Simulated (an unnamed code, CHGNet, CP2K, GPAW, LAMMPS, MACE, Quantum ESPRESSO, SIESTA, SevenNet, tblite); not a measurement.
## GPAW runs on glassy 54P2O5-23K2O-23MgO (mol %) (64 atoms)

Wanted: GPAW inputs and outputs for glassy 54P2O5-23K2O-23MgO (mol %) (64 atoms), checked against a plane-wave reference.

Calculated with GPAW 26.7.0; the method is named at each step.

## Step 1: The structure

The cell holds 64 atoms: 14 P, 6 K, 3 Mg and 41 O. Its edges and angles: a = 9.764 Å, b = 9.764 Å, c = 9.764 Å, α = 90.0°, β = 90.0°, γ = 90.0°. 64 atoms (14 P, 6 K, 3 Mg, 41 O) placed at random at 2.49 g/cm³, melted at 4000 K for 10 ps at fixed volume with the Morse and Coulomb pair potential with partial charges (Pedone, Malavasi, Menziani, Cormack and Segre, J. Phys. Chem. B 110, 11780 (2006)). Quenched from 4000 K to 300 K at 6 K/ps and fixed volume, held 10 ps at zero pressure, then minimised at fixed cell.

The yardstick, on the same geometry:

- method: Kohn-Sham DFT, PBE, SSSP efficiency 1.3.0 pseudopotentials, plane waves (Quantum ESPRESSO 7.5); sssp-pbe-1.3.0-efficiency, cutoffs 60/480 Ry, Γ point
- r.m.s. force component: 1.276 eV/Å
- longest force: 6.313 eV/Å
- pressure: 4.191 GPa
- gap (highest filled to lowest empty level): 3.541 eV
- time: 6.2 min on 2 MPI ranks of AMD EPYC 7R13 (Zen 3), shared host
- CPU time: 12 min

## Step 2: PBE, LCAO dzp, h 0.18 Å

Method: Kohn-Sham DFT, PBE, PAW, atomic orbitals (dzp).

run.py reads:

```python
import numpy as np
from ase.io import read
from gpaw import GPAW, FermiDirac

atoms = read("structure.xyz")
atoms.calc = GPAW(
    mode="lcao",
    basis="dzp",
    h=0.18,
    xc="PBE",
    kpts={"size": (1, 1, 1), "gamma": True},
    occupations=FermiDirac(0.05),
    maxiter=200,
    symmetry={"point_group": False},
    txt="gpaw.txt",
)
energy = atoms.get_potential_energy(force_consistent=True)
forces = atoms.get_forces()
print(f"energy {energy:.6f} eV")
print("forces (eV/A)")
for i, (a, f) in enumerate(zip(atoms, forces)):
    print(f"{i:4d} {a.symbol:2s} {f[0]:10.5f} {f[1]:10.5f} {f[2]:10.5f}")
print(f"Fermi level {atoms.calc.get_fermi_level():.4f} eV")
for k in range(len(atoms.calc.get_ibz_k_points())):
    for s in range(atoms.calc.get_number_of_spins()):
        e = atoms.calc.get_eigenvalues(kpt=k, spin=s)
        n = np.searchsorted(e, atoms.calc.get_fermi_level())
        print(f"k {k} spin {s} levels about the Fermi level:", np.round(e[max(n - 6, 0):n], 4).tolist(), "|", np.round(e[n:n + 6], 4).tolist())
```

structure.xyz reads:

```xyz
64
Lattice="9.76442 0.00000 0.00000 0.00000 9.76442 0.00000 0.00000 0.00000 9.76442" Properties=species:S:1:pos:R:3 pbc="T T T"
P 5.72429 1.16294 0.40962
P 6.67369 4.05223 0.70187
P 9.02047 4.17986 8.42347
P 9.27991 7.68235 1.95933
P 7.66829 2.35625 6.33789
P 2.93714 0.01455 0.90829
P 5.23060 5.64383 4.89715
P 6.63531 9.54013 7.56469
P 2.76978 1.87418 6.77377
P 2.00005 8.62872 6.58180
P 4.30865 2.75269 4.20485
P 4.68458 6.45467 0.56858
P 3.65189 6.19513 7.43287
P 0.06298 0.83994 0.91854
K 9.32766 4.86288 4.99118
K 5.78132 8.86629 3.44860
K 0.90838 4.33775 2.10931
K 2.80532 3.59760 0.36128
K 8.49690 7.54653 5.54844
K 0.98669 1.12164 4.16814
Mg 7.55463 2.06410 3.06124
Mg 2.65211 7.45474 3.27079
Mg 9.13198 7.40592 8.47884
O 9.07368 1.00212 9.41710
O 4.42416 6.65123 4.10535
O 4.32525 6.31621 8.81151
O 4.71573 4.24088 4.44808
O 6.07806 0.50795 8.82928
O 4.71250 5.85797 6.36064
O 8.54162 3.17617 7.32888
O 5.90425 2.73482 0.33931
O 6.32813 3.02228 6.43329
O 8.25084 2.31280 4.95495
O 9.41603 1.76013 2.03080
O 7.72922 4.22174 9.36545
O 5.51387 1.95689 3.80627
O 3.47740 6.12522 1.39075
O 4.25963 0.81621 0.73956
O 5.68621 5.23256 0.71729
O 7.45181 0.89657 6.84037
O 2.97903 7.51323 7.01417
O 3.48375 2.18606 8.04100
O 2.63102 5.12212 7.42194
O 0.70392 8.40551 7.31492
O 8.94899 6.92932 0.69113
O 6.70913 5.74509 4.84335
O 1.42385 2.44648 6.45760
O 1.80232 8.43128 5.09009
O 8.19088 7.86993 2.96233
O 2.92913 9.20394 2.29815
O 0.35923 3.78557 9.33762
O 3.62387 2.20442 5.49532
O 2.52020 0.31217 6.75971
O 5.34592 7.75217 0.85204
O 5.54014 9.12368 6.63541
O 7.47925 8.36557 7.94121
[... 4 atom lines left out ...]
O 1.63417 0.88827 0.77969
O 0.71202 7.03458 2.63376
O 9.13696 5.51895 7.74641
O 7.27508 3.83459 2.04252
```

Run with:

```sh
OMP_NUM_THREADS=1 python run.py > output.txt
```

What it wrote:

```text
energy -385.024285 eV
forces (eV/A)
   0 P     2.41517   -0.93322    1.22687
   1 P     1.17355   -0.20319    0.63704
   2 P     1.81238   -0.41933    1.12603
   3 P    -1.05500    0.08235   -0.33471
   4 P    -6.02785    1.90032    0.58357
   5 P    -2.20468   -5.94666   -1.79494
   6 P     0.17465    0.76739   -1.11958
   7 P    -2.16434   -1.87726   -2.32256
   8 P    -1.21139    2.53830    2.42455
   9 P    -1.43735    0.64393   -0.74074
  10 P    -0.30133   -0.98081   -1.24103
  11 P    -0.89709    4.02291    1.88132
  12 P    -2.62062   -2.81454   -0.36494
  13 P    -2.12054   -1.45152   -2.43579
  14 K     0.10964   -0.61299    0.35744
  15 K    -0.16097   -0.03282   -0.10932
  16 K    -0.87097    0.49946    0.24236
  17 K     1.18840   -0.42585   -1.36489
  18 K    -0.31835    0.97032   -0.29694
  19 K     0.55562   -0.34308    0.13217
  20 Mg   -1.14033    0.07611   -0.75018
  21 Mg    0.01087    0.28429   -0.50625
  22 Mg    0.33717    0.41166    1.59368
  23 O    -0.15609    0.12092   -1.33014
[...]
56 O     0.22336   -0.33460   -1.12611
  57 O    -2.13902    0.43823   -1.38570
  58 O     0.58737   -0.80633    1.60450
  59 O     1.04374    0.38153    0.40668
  60 O     1.35473    3.92467   -0.18061
  61 O     3.56455   -1.73193    2.01655
  62 O    -0.24286    2.41954   -1.61834
  63 O     1.16587   -0.07195    2.24637
Fermi level 3.7820 eV
k 0 spin 0 levels about the Fermi level: [2.1922, 2.2639, 2.3383, 2.3961, 2.4348, 2.5535] | [5.761, 6.6557, 7.2354, 7.5906, 7.6805, 7.9356]
```

gpaw.txt:

```text
Input parameters:
  mode=LCAO(),
  basis={'default': 'dzp'},
  h=0.18,
  kpts=MonkhorstPack(size=(1, 1, 1), gamma=True),
  maxiter=200,
  occupations=Occupations(name='fermi-dirac', width=0.05, fixmagmom=False),
  symmetry=Symmetry(point_group=False),
  xc=XC(name='PBE')
Unit cell  # Å
| periodic |        x |        y |        z |  lengths |    angles |
|----------|----------|----------|----------|----------|-----------|
|      yes | 9.764420 | 0.000000 | 0.000000 | 9.764420 | 90.000000 |
|      yes | 0.000000 | 9.764420 | 0.000000 | 9.764420 | 90.000000 |
|      yes | 0.000000 | 0.000000 | 9.764420 | 9.764420 | 90.000000 |
Number of symmetries: 1
Symmetry operations  # r_c * U_cc + t_c -> r_c
|   | kind |            matrix            |
|---|------|------------------------------|
| 0 |  E   |  1, 0, 0,  0, 1, 0,  0, 0, 1 |
BZ-sampling:
  Number of BZ points: 1
  Number of IBZ points: 1
  Monkhorst-Pack size: [1, 1, 1]
  Monkhorst-Pack shift: [0, 0, 0]
[... lines left out ...]
eigensolver:
density mixing:
  MSR1-Mixer
occupation numbers:
  Fermi-Dirac:
    width: 0.0500  # eV
FastPoissonSolver using
    Stencil: 6*3+1=19 point O(h^6) finite-difference Laplacian
xc functional:
  name: PBE with 2 nearest neighbor stencil
interpolation: tri-quintic # 5. degree polynomial
convergence criteria:
- Maximum [total energy] change in last 3 cyles: 0.0005 eV / valence electron
- Maximum integral of absolute [dens]ity change: 0.0001 electrons / valence electron
- Maximum integral of absolute [eigenst]ate change: 4e-08 eV^2 / valence electron
maximum number of iterations: 200
SCF iterations
|iter     |      energy | eigst |  dens |
|---------|-------------|-------|-------|
|iter:   1| -431.423293 |      c|       |
|iter:   2| -419.877291 |      c| -0.87 |
|iter:   3| -385.057093 |      c| -0.92 |
|iter:   4| -385.012385 |      c| -1.53 |
|iter:   5| -385.055265c|      c| -1.85 |
|iter:   6| -385.025060c|      c| -2.29 |
|iter:   7| -385.024542c|      c| -2.98 |
|iter:   8| -385.024288c|      c| -3.41 |
|iter:   9| -385.024285c|      c| -3.99 |
|iter:  10| -385.024285c|      c| -4.40c|
Converged in 10 steps
Energy contributions relative to reference atoms: (reference = -328558.189545)
Energy contributions:
  Kinetic:         445.127660
  Coulomb:        -336.739889
  Zero:              3.055840
  External:          0.000000
  Xc:             -496.467895
  Entropy:          -0.000000
  Spinorbit:         0.000000
  ----------------------------
  Free energy:    -385.024285
  Extrapolated:   -385.024285
dipole moment: (37.509605, -23.095788, -33.859587)  # |e|*Ang
Fermi level: 3.782
Eigenvalues  # (at kpt = [0.000, 0.000, 0.000])
| band index |      eig [eV] | occ [0-2] |
|------------|---------------|-----------|
|          0 |       -72.781 |     2.000 |
|        ... |               |           |
|        192 |         2.103 |     2.000 |
|        193 |         2.184 |     2.000 |
[...]
|        207 |         8.121 |     0.000 |
|        ... |               |           |
|        243 |        11.716 |     0.000 |
Gap: 3.207 eV
Transition (v -> c):
  (s=0, k=0, n=199, [0.00, 0.00, 0.00]) -> (s=0, k=0, n=200, [0.00, 0.00, 0.00])
No difference between direct/indirect transitions
```

Hardware: 1 thread of AMD EPYC 7R13 (Zen 3), shared host.

Banners, paths, timers and routine set-up lines are dropped from the logs unmarked, and long logs keep their key lines alone; longer cuts are marked.

Compared with the plane-wave run:

| Item | Value |
| --- | --- |
| r.m.s. force component | 1.583 eV/Å |
| r.m.s. difference of force components | 502.3 meV/Å |
| longest difference of force vectors | 1505 meV/Å |
| force difference over r.m.s. force | 39.37 % |
| slope of forces against the reference's | 1.192 |
| correlation of force components | 0.9608 |
| gap (highest filled to lowest empty level) | 3.208 eV |
| gap difference | -0.3333 eV |

This run lies far from the reference in forces at the same functional. Basis and potentials both differ; the latter hold 400 valence electrons against the reference's 376.

Length of the force difference by element (eV/Å):

| element | atoms | mean | most |
| --- | --- | --- | --- |
| K | 6 | 0.21 | 0.33 |
| Mg | 3 | 0.20 | 0.35 |
| O | 41 | 0.96 | 1.5 |
| P | 14 | 0.32 | 0.54 |

Levels nearest the highest filled one (eV from it): -0.36, -0.29, -0.22, -0.16, -0.12, 0.00, 3.21, 4.10, 4.68, 5.04, 5.13, 5.38.

The surroundings of Mg21, one of the 3 Mg atoms, nearest first, numbered as they follow in the input and with coordinates relative to it.

| atom | x | y | z | distance (Å) | Fx | Fy | Fz (eV/Å) |
| --- | --- | --- | --- | --- | --- | --- | --- |
| Mg21 | 0.00 | 0.00 | 0.00 | 0.00 | -1.14 | 0.08 | -0.75 |
| O33 | 0.70 | 0.25 | 1.89 | 2.03 | 2.76 | -0.50 | -3.16 |
| O64 | -0.28 | 1.77 | -1.02 | 2.06 | 1.17 | -0.07 | 2.25 |
| O34 | 1.86 | -0.30 | -1.03 | 2.15 | -0.77 | 2.64 | 3.59 |
| O36 | -2.04 | -0.11 | 0.75 | 2.18 | 2.58 | -1.40 | -0.50 |
| O59 | -0.85 | -1.25 | -1.58 | 2.19 | 0.59 | -0.81 | 1.60 |
| P2 | -0.88 | 1.99 | -2.36 | 3.21 | 1.17 | -0.20 | 0.64 |
| O31 | -1.65 | 0.67 | -2.72 | 3.25 | -2.81 | 0.60 | -2.22 |
| P5 | 0.11 | 0.29 | 3.28 | 3.29 | -6.03 | 1.90 | 0.58 |
| P1 | -1.83 | -0.90 | -2.65 | 3.35 | 2.42 | -0.93 | 1.23 |
| P14 | 2.27 | -1.22 | -2.14 | 3.35 | -2.12 | -1.45 | -2.44 |
| K16 | -1.77 | -2.96 | 0.39 | 3.47 | -0.16 | -0.03 | -0.11 |
| P11 | -3.25 | 0.69 | 1.14 | 3.51 | -0.30 | -0.98 | -1.24 |
| K20 | 3.20 | -0.94 | 1.11 | 3.51 | 0.56 | -0.34 | 0.13 |

Atoms are counted from 1 here, from 0 in the log.

Forces lie 39 % from the reference's.

The difference per atom is largest on O (0.96 eV/Å on average, against 0.32 on P).

## Step 3: PBE, LCAO dzp, h 0.18 Å, other mixer settings

Method: Kohn-Sham DFT, PBE, PAW, atomic orbitals (dzp).

Changes to run.py since step 2:

```diff
@@ -2,3 +2,3 @@
 from ase.io import read
-from gpaw import GPAW, FermiDirac
+from gpaw import GPAW, FermiDirac, Mixer
 
@@ -12,2 +12,3 @@
     occupations=FermiDirac(0.05),
+    mixer=Mixer(0.1, 5, 50),
     maxiter=200,
```

structure.xyz is that of step 2.

What it wrote:

```text
energy -385.024288 eV
forces (eV/A)
   0 P     2.41719   -0.92893    1.23102
   1 P     1.17157   -0.20330    0.63415
   2 P     1.81338   -0.41691    1.13135
   3 P    -1.05568    0.08416   -0.33268
   4 P    -6.03478    1.90313    0.58345
   5 P    -2.20655   -5.95053   -1.79660
   6 P     0.17352    0.76693   -1.11897
   7 P    -2.16297   -1.88175   -2.32870
   8 P    -1.21156    2.53869    2.42567
   9 P    -1.43532    0.63864   -0.74425
  10 P    -0.30506   -0.97771   -1.24380
  11 P    -0.89273    4.02499    1.88264
  12 P    -2.62800   -2.81721   -0.36799
  13 P    -2.12419   -1.45316   -2.43818
  14 K     0.10805   -0.61391    0.35914
  15 K    -0.16090   -0.03283   -0.11035
  16 K    -0.87057    0.49941    0.24119
  17 K     1.18975   -0.42593   -1.36426
  18 K    -0.31791    0.97022   -0.29764
  19 K     0.55513   -0.34082    0.13174
  20 Mg   -1.14032    0.07696   -0.75073
  21 Mg    0.00892    0.28404   -0.50477
  22 Mg    0.33686    0.41217    1.59395
  23 O    -0.15293    0.11650   -1.32921
[...]
56 O     0.22205   -0.33548   -1.12837
  57 O    -2.14243    0.44344   -1.38465
  58 O     0.58857   -0.80534    1.61241
  59 O     1.04423    0.37931    0.40697
  60 O     1.35276    3.92507   -0.17600
  61 O     3.56902   -1.73536    2.01891
  62 O    -0.24651    2.42399   -1.62024
  63 O     1.17093   -0.07250    2.25283
Fermi level 3.8316 eV
k 0 spin 0 levels about the Fermi level: [2.1922, 2.2642, 2.3385, 2.3963, 2.4348, 2.5537] | [5.7609, 6.6558, 7.2353, 7.5904, 7.6804, 7.9354]
```

gpaw.txt:

```text
Input parameters:
  mode=LCAO(),
  basis={'default': 'dzp'},
  h=0.18,
  kpts=MonkhorstPack(size=(1, 1, 1), gamma=True),
  maxiter=200,
  mixer=Pulay(name='pulay', nmaxold=5, beta=0.1, weight=50, sigma=0.015, g_ss=None),
  occupations=Occupations(name='fermi-dirac', width=0.05, fixmagmom=False),
  symmetry=Symmetry(point_group=False),
  xc=XC(name='PBE')
Unit cell  # Å
[... lines left out ...]
  Fermi-Dirac:
[... lines left out ...]
convergence criteria:
- Maximum [total energy] change in last 3 cyles: 0.0005 eV / valence electron
[... lines left out ...]
Converged in 13 steps
[... lines left out ...]
  Free energy:    -385.024288
  Extrapolated:   -385.024288
dipole moment: (37.509074, -23.095037, -33.859408)  # |e|*Ang
Fermi level: 3.832
Eigenvalues  # (at kpt = [0.000, 0.000, 0.000])
| band index |      eig [eV] | occ [0-2] |
|------------|---------------|-----------|
|          0 |       -72.780 |     2.000 |
|        ... |               |           |
|        192 |         2.103 |     2.000 |
|        193 |         2.184 |     2.000 |
[...]
|        207 |         8.121 |     0.000 |
|        ... |               |           |
|        243 |        11.716 |     0.000 |
Gap: 3.207 eV
Transition (v -> c):
  (s=0, k=0, n=199, [0.00, 0.00, 0.00]) -> (s=0, k=0, n=200, [0.00, 0.00, 0.00])
No difference between direct/indirect transitions
```

Against the reference:

```yaml
r_m_s_force_component: 1.584 eV/Å
r_m_s_difference_of_force_components: 503.3 meV/Å
longest_difference_of_force_vectors: 1511 meV/Å
force_difference_over_r_m_s_force: 39.45 %
slope_of_forces_against_the_reference_s: 1.193
correlation_of_force_components: 0.9608
spacing_of_highest_filled_and_lowest_empty_level: 3.207 eV
gap_difference: -0.3336 eV
energy_less_the_same_level_run_s: 0 meV/atom
r_m_s_force_difference_from_the_same_level_run: 3.023 meV/Å
```

This run lies far from the reference in forces at the same functional. Basis and potentials both differ; the latter hold 400 valence electrons against the reference's 376.

Against the first run (39 %), the force difference from the reference is 39 %: another solver or mixer reaches the same state.

The difference per atom is largest on O (0.97 eV/Å on average, against 0.33 on P).

## Step 4: PBE, LCAO dzp, h 0.25 Å

Method: Kohn-Sham DFT, PBE, PAW, atomic orbitals (dzp).

Changes to run.py since step 3:

```diff
@@ -2,3 +2,3 @@
 from ase.io import read
-from gpaw import GPAW, FermiDirac, Mixer
+from gpaw import GPAW, FermiDirac
 
@@ -8,3 +8,3 @@
     basis="dzp",
-    h=0.18,
+    h=0.25,
     xc="PBE",
@@ -12,3 +12,2 @@
     occupations=FermiDirac(0.05),
-    mixer=Mixer(0.1, 5, 50),
     maxiter=200,
```

structure.xyz is that of step 3.

What it wrote:

```text
energy -363.499155 eV
forces (eV/A)
   0 P     2.39339   -0.94025    1.22209
   1 P     1.19154   -0.19796    0.62491
   2 P     1.80996   -0.41847    1.15644
   3 P    -1.03442    0.09926   -0.32557
   4 P    -6.03657    1.86767    0.55340
   5 P    -2.20290   -5.96377   -1.76498
   6 P     0.21402    0.73604   -1.11166
   7 P    -2.14174   -1.87697   -2.33112
   8 P    -1.22391    2.50618    2.41532
   9 P    -1.43089    0.65514   -0.77213
  10 P    -0.28438   -0.97906   -1.23332
  11 P    -0.86227    4.03378    1.87833
  12 P    -2.64652   -2.78932   -0.36164
  13 P    -2.09092   -1.44713   -2.44933
  14 K     0.11294   -0.62200    0.36043
  15 K    -0.15809   -0.03772   -0.09867
  16 K    -0.87218    0.48908    0.27324
  17 K     1.19294   -0.42385   -1.37261
  18 K    -0.30615    0.96169   -0.31266
  19 K     0.55578   -0.36172    0.12011
  20 Mg   -1.13617    0.08055   -0.75482
  21 Mg    0.01872    0.27743   -0.50380
  22 Mg    0.34425    0.41600    1.58930
  23 O    -0.50539   -0.18305   -1.25404
[...]
56 O     0.26314   -0.05511   -1.50665
  57 O    -2.39250    0.03511   -0.94036
  58 O     0.54613   -1.15175    1.36539
  59 O     1.35826    0.20495    0.64428
  60 O     1.59959    4.27375   -0.71364
  61 O     3.63416   -1.49224    2.36594
  62 O    -0.48630    2.71871   -1.16664
  63 O     1.66361    0.36429    2.11374
Fermi level 3.8100 eV
k 0 spin 0 levels about the Fermi level: [2.206, 2.2796, 2.3459, 2.4092, 2.4493, 2.5674] | [5.7632, 6.6685, 7.2413, 7.5977, 7.6928, 7.9427]
```

gpaw.txt:

```text
Input parameters:
  mode=LCAO(),
  basis={'default': 'dzp'},
  h=0.25,
  kpts=MonkhorstPack(size=(1, 1, 1), gamma=True),
  maxiter=200,
  occupations=Occupations(name='fermi-dirac', width=0.05, fixmagmom=False),
  symmetry=Symmetry(point_group=False),
  xc=XC(name='PBE')
Unit cell  # Å
| periodic |        x |        y |        z |  lengths |    angles |
[... lines left out ...]
  Fermi-Dirac:
[... lines left out ...]
convergence criteria:
- Maximum [total energy] change in last 3 cyles: 0.0005 eV / valence electron
[... lines left out ...]
Converged in 10 steps
[... lines left out ...]
  Free energy:    -363.499155
  Extrapolated:   -363.499155
dipole moment: (37.846131, -23.268323, -33.997577)  # |e|*Ang
Fermi level: 3.810
Eigenvalues  # (at kpt = [0.000, 0.000, 0.000])
| band index |      eig [eV] | occ [0-2] |
|------------|---------------|-----------|
|          0 |       -72.775 |     2.000 |
|        ... |               |           |
|        192 |         2.115 |     2.000 |
|        193 |         2.197 |     2.000 |
[...]
|        207 |         8.129 |     0.000 |
|        ... |               |           |
|        243 |        11.730 |     0.000 |
Gap: 3.196 eV
Transition (v -> c):
  (s=0, k=0, n=199, [0.00, 0.00, 0.00]) -> (s=0, k=0, n=200, [0.00, 0.00, 0.00])
No difference between direct/indirect transitions
```

Compared with the plane-wave run:

| Quantity | Value |
| --- | --- |
| r.m.s. force component | 1.603 eV/Å |
| r.m.s. difference of force components | 554 meV/Å |
| longest difference of force vectors | 2084 meV/Å |
| force difference over r.m.s. force | 43.42 % |
| slope of forces against the reference's | 1.195 |
| correlation of force components | 0.9511 |
| gap (highest filled to lowest empty level) | 3.196 eV |
| gap difference | -0.345 eV |
| energy less the same-level run's | 336.3 meV/atom |
| r.m.s. force difference from the same-level run | 230.8 meV/Å |

This is a coarse setting, run to see what it loses.

Against the first run (39 %), the force difference from the reference is 43 %: the grid matters here.

The difference per atom is largest on O (1.1 eV/Å on average, against 0.33 on P). The forces add up to 3.5 eV/Å instead of zero, usually a sign of too coarse a grid.

(Part 1 of 2 ends here.)

[Also dropped from logs without a mark: logging warnings of Python, and SIESTA's first energy breakdown and zero terms.]

[Logs are printed without paths, hosts, clocks, repeated set-up lines and the standing remarks that a program may print on its own settings, such as how far it seeks lower states.]

[Hosts, paths, dates, database ids (printed as entryN), source tags and the programs' standing remarks are cut or masked in the printed files.]
